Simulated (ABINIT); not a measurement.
# In2S3 (R-3c): one start, several treatments of the self-energy

Aim: compare treatments of exchange, screening and correlation for the gap of In2S3 (R-3c).

Main program and level: ABINIT 10.8.3; PBEsol and many-body steps on it, plane waves.

Report form: the programs' logs are mostly left out.

## 1. Set-up

Symmetry: R-3c, No. 167, trigonal system. The conventional cell has a = 6.561 Å, b = 6.561 Å, c = 17.570 Å, α = 90.00°, β = 90.00°, γ = 120.00°. In has 6 S at 2.51 to 2.75 Å nearest. S has 4 In at 2.51 to 2.75 Å nearest. Farther neighbours and most contacts between anions are not listed.

The cell and positions come from the Crystallography Open Database and are kept as given unless a step says otherwise.

## 2. Empty states on the mesh, 2×2×2 mesh, 380 bands

This step: ABINIT 10.8.3; DFT, PBEsol, plane waves, norm-conserving pseudopotentials.

The sums over transitions need many empty states on a uniform mesh; this step solves for them.

Contents of run.abi:

```
acell 3*1.0 Angstrom
rprim 
  3.280500000020 1.893997558088 5.856666666700
  -3.280500000020 1.893997558088 5.856666666700
  0.000000000000 -3.787995116177 5.856666666700
ntypat 2
znucl 49 16
natom 10
typat 1 1 1 1 2 2 2 2 2 2
xred 
  0.355000000000 0.355000000000 0.355000000000
  0.145000000000 0.145000000000 0.145000000000
  0.645000000000 0.645000000000 0.645000000000
  0.855000000000 0.855000000000 0.855000000000
  0.560000000000 0.940000000000 0.250000000000
  0.250000000000 0.560000000000 0.940000000000
  0.940000000000 0.250000000000 0.560000000000
  0.440000000000 0.060000000000 0.750000000000
  0.750000000000 0.440000000000 0.060000000000
  0.060000000000 0.750000000000 0.440000000000
pp_dirpath "pseudos"
pseudos "In.upf, S.upf"
ecut 31
ngkpt 2 2 2
nshiftk 1
shiftk 0 0 0
kptopt 1
chksymbreak 0
iscf -2
irdden 1
istwfk *1
nband 380
nbdbuf 34
tolwfr 1e-09
nstep 60
prtvol 0
indata_prefix "in"
outdata_prefix "out"
tmpdata_prefix "tmp"
```

Run with:

```bash
$ OMP_NUM_THREADS=1 mpirun -n 8 abinit run.abi > log
```

The job ended after 5.6 min (8 MPI ranks of AMD EPYC 9R45, shared host; peak memory 1.2 GiB).

Numbers from this step:

```yaml
gap: 0.6106 eV
k_of_the_valence_top: 0.5, 0, 0
k_of_the_conduction_bottom: 0, 0, 0
least_direct_gap: 0.6857 eV
k_points_computed: 4
lowest_point_of_the_top_converged_band_above_the_valence_top: 62.9810 eV
```

On this mesh the gap is 0.611 eV.

The density comes from a self-consistent run that is not shown.

## 3. Screening, 2×2×2 mesh, 346 bands, screening to 152.4 eV

The RPA dielectric matrix is built and inverted for each q.

This step: RPA screening on PBEsol, plane waves, norm-conserving pseudopotentials.

Changes to run.abi since step 2:

```diff
@@ -28,10 +28,11 @@
 chksymbreak 0
-iscf -2
-irdden 1
 istwfk *1
-nband 380
-nbdbuf 34
-tolwfr 1e-09
-nstep 60
-prtvol 0
+occopt 1
+irdwfk 1
+optdriver 3
+nband 346
+ecuteps 5.6
+inclvkb 2
+awtr 1
+symchi 1
 indata_prefix "in"
```

The job ended after 2.5 min (8 MPI ranks; peak memory 6.7 GiB; 20 min of CPU time).

This step gave:

| Quantity | Value |
| --- | --- |
| ε∞ with local fields, on this mesh, along the program's q direction | 41.70 |
| the same without local fields | 43.84 |
| plasma frequency | 23.57 eV |
| plane waves in the screening matrix | 941 |

Local fields lower ε∞ by 5 %. On a Γ-centred mesh this coarse the value itself is usually too large, while a short band sum pulls it down.

## 4. G0W0, Godby-Needs plasmon pole

The self-energy is evaluated for the states that the input lists, and the levels follow from it, in one-shot runs by the linearised quasiparticle equation.

This step: G0W0 on PBEsol, plane waves, norm-conserving pseudopotentials.

Changes to run.abi since step 3:

```diff
@@ -31,8 +31,17 @@
 irdwfk 1
-optdriver 3
+optdriver 4
 nband 346
+gwcalctyp 0
+ecutsigx 31
+symsigma 1
+nkptgw 2
+kptgw 
+  0.5000000000 0.0000000000 0.0000000000
+  0.0000000000 0.0000000000 0.0000000000
+bdgw 
+  43 46
+  43 46
 ecuteps 5.6
-inclvkb 2
-awtr 1
-symchi 1
+irdscr 1
+ppmodel 1
 indata_prefix "in"
```

Elapsed: 52 s, on 8 MPI ranks; peak memory 5.6 GiB.

Numbers from this step:

```
G0W0 gap on the points computed              : 1.08 eV
starting gap on the mesh                     : 0.6106 eV
k of the valence top                         : 0.5, 0, 0
k of the conduction bottom                   : 0, 0, 0
Z at the valence top                         : 0.77
Z at the conduction bottom                   : 0.795
least direct G0W0 gap on the computed points : 1.214 eV
```

The gap on the mesh goes from 0.61 eV to 1.08 eV, a correction of +0.47 eV.

## 5. G0W0, Hybertsen-Louie plasmon pole

Changes to run.abi since step 4:

```diff
@@ -45,3 +45,3 @@
 irdscr 1
-ppmodel 1
+ppmodel 2
 indata_prefix "in"
```

Elapsed: 52 s, on 8 MPI ranks; peak memory 5.2 GiB; 6.9 min of CPU time.

This step gave:

```yaml
g0w0_gap_on_the_points_computed: 1.089 eV
starting_gap_on_the_mesh: 0.6106 eV
k_of_the_valence_top: 0.5, 0, 0
k_of_the_conduction_bottom: 0, 0, 0
z_at_the_valence_top: 0.816
z_at_the_conduction_bottom: 0.834
least_direct_g0w0_gap_on_the_computed_points: 1.222 eV
```

Against G0W0 in ABINIT (2×2×2 mesh, 346 bands, screening to 152.4 eV, Godby-Needs plasmon pole), the gap moves by +0.009 eV.

## 6. G0W0, von der Linden-Horsch plasmon pole

Changes to run.abi since step 5:

```diff
@@ -45,3 +45,3 @@
 irdscr 1
-ppmodel 2
+ppmodel 3
 indata_prefix "in"
```

Elapsed: 27 s, on 8 MPI ranks; peak memory 4.7 GiB; 3.6 min of CPU time.

Numbers from this step:

```
G0W0 gap on the points computed              : 1.074 eV
starting gap on the mesh                     : 0.6106 eV
k of the valence top                         : 0.5, 0, 0
k of the conduction bottom                   : 0, 0, 0
least direct G0W0 gap on the computed points : 1.223 eV
```

Against G0W0 in ABINIT (2×2×2 mesh, 346 bands, screening to 152.4 eV, Godby-Needs plasmon pole), the gap moves by −0.006 eV.

## 7. G0W0, Engel-Farid plasmon pole

Changes to run.abi since step 6:

```diff
@@ -45,3 +45,3 @@
 irdscr 1
-ppmodel 3
+ppmodel 4
 indata_prefix "in"
```

Run time: 29 s. Hardware: 8 MPI ranks; peak memory 4.7 GiB; 3.8 min of CPU time.

This step gave:

```
G0W0 gap on the points computed              : 1.002 eV
starting gap on the mesh                     : 0.6106 eV
k of the valence top                         : 0.5, 0, 0
k of the conduction bottom                   : 0, 0, 0
least direct G0W0 gap on the computed points : 1.144 eV
```

Against G0W0 in ABINIT (2×2×2 mesh, 346 bands, screening to 152.4 eV, Godby-Needs plasmon pole), the gap moves by −0.078 eV.

## 8. One-shot SEX

This step: one-shot SEX on PBEsol, plane waves, norm-conserving pseudopotentials.

Changes to run.abi since step 7:

```diff
@@ -33,3 +33,3 @@
 nband 346
-gwcalctyp 0
+gwcalctyp 6
 ecutsigx 31
@@ -45,3 +45,2 @@
 irdscr 1
-ppmodel 4
 indata_prefix "in"
```

Wall time 4.5 s (8 MPI ranks); peak memory 3 GiB.

Numbers from this step:

```yaml
quasiparticle_gap_on_the_points_computed: 0.593 eV
starting_gap_on_the_mesh: 0.6106 eV
k_of_the_valence_top: 0.5, 0, 0
k_of_the_conduction_bottom: 0, 0, 0
least_direct_quasiparticle_gap_on_the_computed_points: 0.7410 eV
```

Against G0W0 in ABINIT (2×2×2 mesh, 346 bands, screening to 152.4 eV, Godby-Needs plasmon pole), the gap moves by −0.487 eV.

## 9. One-shot COHSEX

This step: one-shot COHSEX on PBEsol, plane waves, norm-conserving pseudopotentials.

Changes to run.abi since step 8:

```diff
@@ -33,3 +33,3 @@
 nband 346
-gwcalctyp 6
+gwcalctyp 7
 ecutsigx 31
```

The job ended after 4.6 s (8 MPI ranks; peak memory 3 GiB; 35 s of CPU time).

This step gave:

* quasiparticle gap on the points computed: 1.432 eV
* starting gap on the mesh: 0.6106 eV
* k of the valence top: 0.5, 0, 0
* k of the conduction bottom: 0, 0, 0
* least direct quasiparticle gap on the computed points: 1.579 eV

Against G0W0 in ABINIT (2×2×2 mesh, 346 bands, screening to 152.4 eV, Godby-Needs plasmon pole), the gap moves by +0.352 eV.

## 10. One-shot Hartree-Fock

This step: one-shot Hartree-Fock on PBEsol, plane waves, norm-conserving pseudopotentials.

Changes to run.abi since step 9:

```diff
@@ -32,4 +32,4 @@
 optdriver 4
-nband 346
-gwcalctyp 7
+nband 48
+gwcalctyp 5
 ecutsigx 31
@@ -43,4 +43,4 @@
   43 46
-ecuteps 5.6
-irdscr 1
+ixc_sigma 40
+fftgw 31
 indata_prefix "in"
```

Elapsed: 3.5 s, on 8 MPI ranks; peak memory 2.5 GiB.

Numbers from this step:

```
quasiparticle gap on the points computed              : 6.668 eV
starting gap on the mesh                              : 0.6106 eV
k of the valence top                                  : 0.5, 0, 0
k of the conduction bottom                            : 0, 0, 0
least direct quasiparticle gap on the computed points : 6.879 eV
```

Against G0W0 in ABINIT (2×2×2 mesh, 346 bands, screening to 152.4 eV, Godby-Needs plasmon pole), the gap moves by +5.588 eV.

## 11. Side by side

Times are wall times on 8 MPI ranks of AMD EPYC 9R45, shared host, good to a factor of about two. A run's time includes the screening step that it read.

```tsv
run	mesh	bands	screening cutoff (eV)	DFT gap (eV)	gap on the mesh (eV)	direct (eV)	ε∞ used	time
G0W0, Godby-Needs plasmon pole	2×2×2	346	152.4	0.611	1.080	1.214	41.70	3.3 min
G0W0, Hybertsen-Louie plasmon pole	2×2×2	346	152.4	0.611	1.089	1.222	41.70	3.3 min
G0W0, von der Linden-Horsch plasmon pole	2×2×2	346	152.4	0.611	1.074	1.223	41.70	2.9 min
G0W0, Engel-Farid plasmon pole	2×2×2	346	152.4	0.611	1.002	1.144	41.70	3 min
one-shot SEX	2×2×2	346	152.4	0.611	0.593	0.741	41.70	2.6 min
one-shot COHSEX	2×2×2	346	152.4	0.611	1.432	1.579	41.70	2.6 min
one-shot Hartree-Fock	2×2×2	-	-	0.611	6.668	6.879	-	3.5 s
```

## 12. Outcome

```json
{
 "G0W0, Godby-Needs plasmon pole": "1.080 eV",
 "G0W0, Hybertsen-Louie plasmon pole": "1.089 eV",
 "G0W0, von der Linden-Horsch plasmon pole": "1.074 eV",
 "G0W0, Engel-Farid plasmon pole": "1.002 eV",
 "one-shot SEX": "0.593 eV",
 "one-shot COHSEX": "1.432 eV",
 "one-shot Hartree-Fock": "6.668 eV",
 "known limits": "not at the basis limit; exchange with frozen shells missing; mesh may overstate the screening; no spin-orbit coupling; coarse k mesh"
}
```

**Reading.** G0W0, Hybertsen-Louie plasmon pole: +0.009 eV against G0W0, Godby-Needs plasmon pole. G0W0, von der Linden-Horsch plasmon pole: −0.006 eV against G0W0, Godby-Needs plasmon pole. G0W0, Engel-Farid plasmon pole: −0.078 eV against G0W0, Godby-Needs plasmon pole. One-shot SEX: −0.487 eV against G0W0, Godby-Needs plasmon pole. One-shot COHSEX: +0.352 eV against G0W0, Godby-Needs plasmon pole. One-shot Hartree-Fock: +5.588 eV against G0W0, Godby-Needs plasmon pole. Bare exchange alone opens the gap to 6.67 eV; against G0W0, correlation takes back 5.59 eV. Static COHSEX lies above G0W0: it lacks the factor Z and overstates the Coulomb hole of the filled states. Bands and cutoff are finite, so the gap is not at the basis limit. The miss can reach some tenths of an eV and take either sign; the mesh is an error of its own. In the G0W0 runs levels were corrected at 2 k points alone, so a gap called «on the mesh» is the least over those, and an edge elsewhere would be missed. The 2×2×2 mesh is coarse for this cell, which bears on the long-range parts of exchange and screening. The norm-conserving file of at least one element keeps a d shell over frozen s and p shells of the same row. Exchange with those shells is missing from the self-energy, an error of 0.3 to 0.9 eV in cases checked, whose sign depends on which edge lies on those atoms. For the PBEsol start: The RPA ε∞ on this mesh reaches over 25; with a narrow direct gap a coarse mesh can overstate it, and the correction is then too small. The many-body steps are scalar-relativistic: spin-orbit coupling is not in them.

[Paths, hosts, dates, memory and timing lines, banners, echoed tables and standing remarks are left out of the program output.]

[Logs are printed without paths, hosts, clocks, repeated set-up lines and the standing remarks that a program may print on its own settings, such as how far it seeks lower states.]

[Runs of the session that timed out or met a known fault of the program may be left out.]

[Hosts, paths, dates, database ids (printed as entryN), source tags and the programs' standing remarks are cut or masked in the printed files.]

[G0W0 gaps are taken among the corrected bands and points alone; a level outside them can change the order at an edge.]

[Where the unnamed code stands beside ABINIT at settings called matched, ABINIT's density can come from a denser mesh and the files from another edition; pairs whose starting gaps differed by over 0.03 eV were left out, so agreement reads better than it is.]
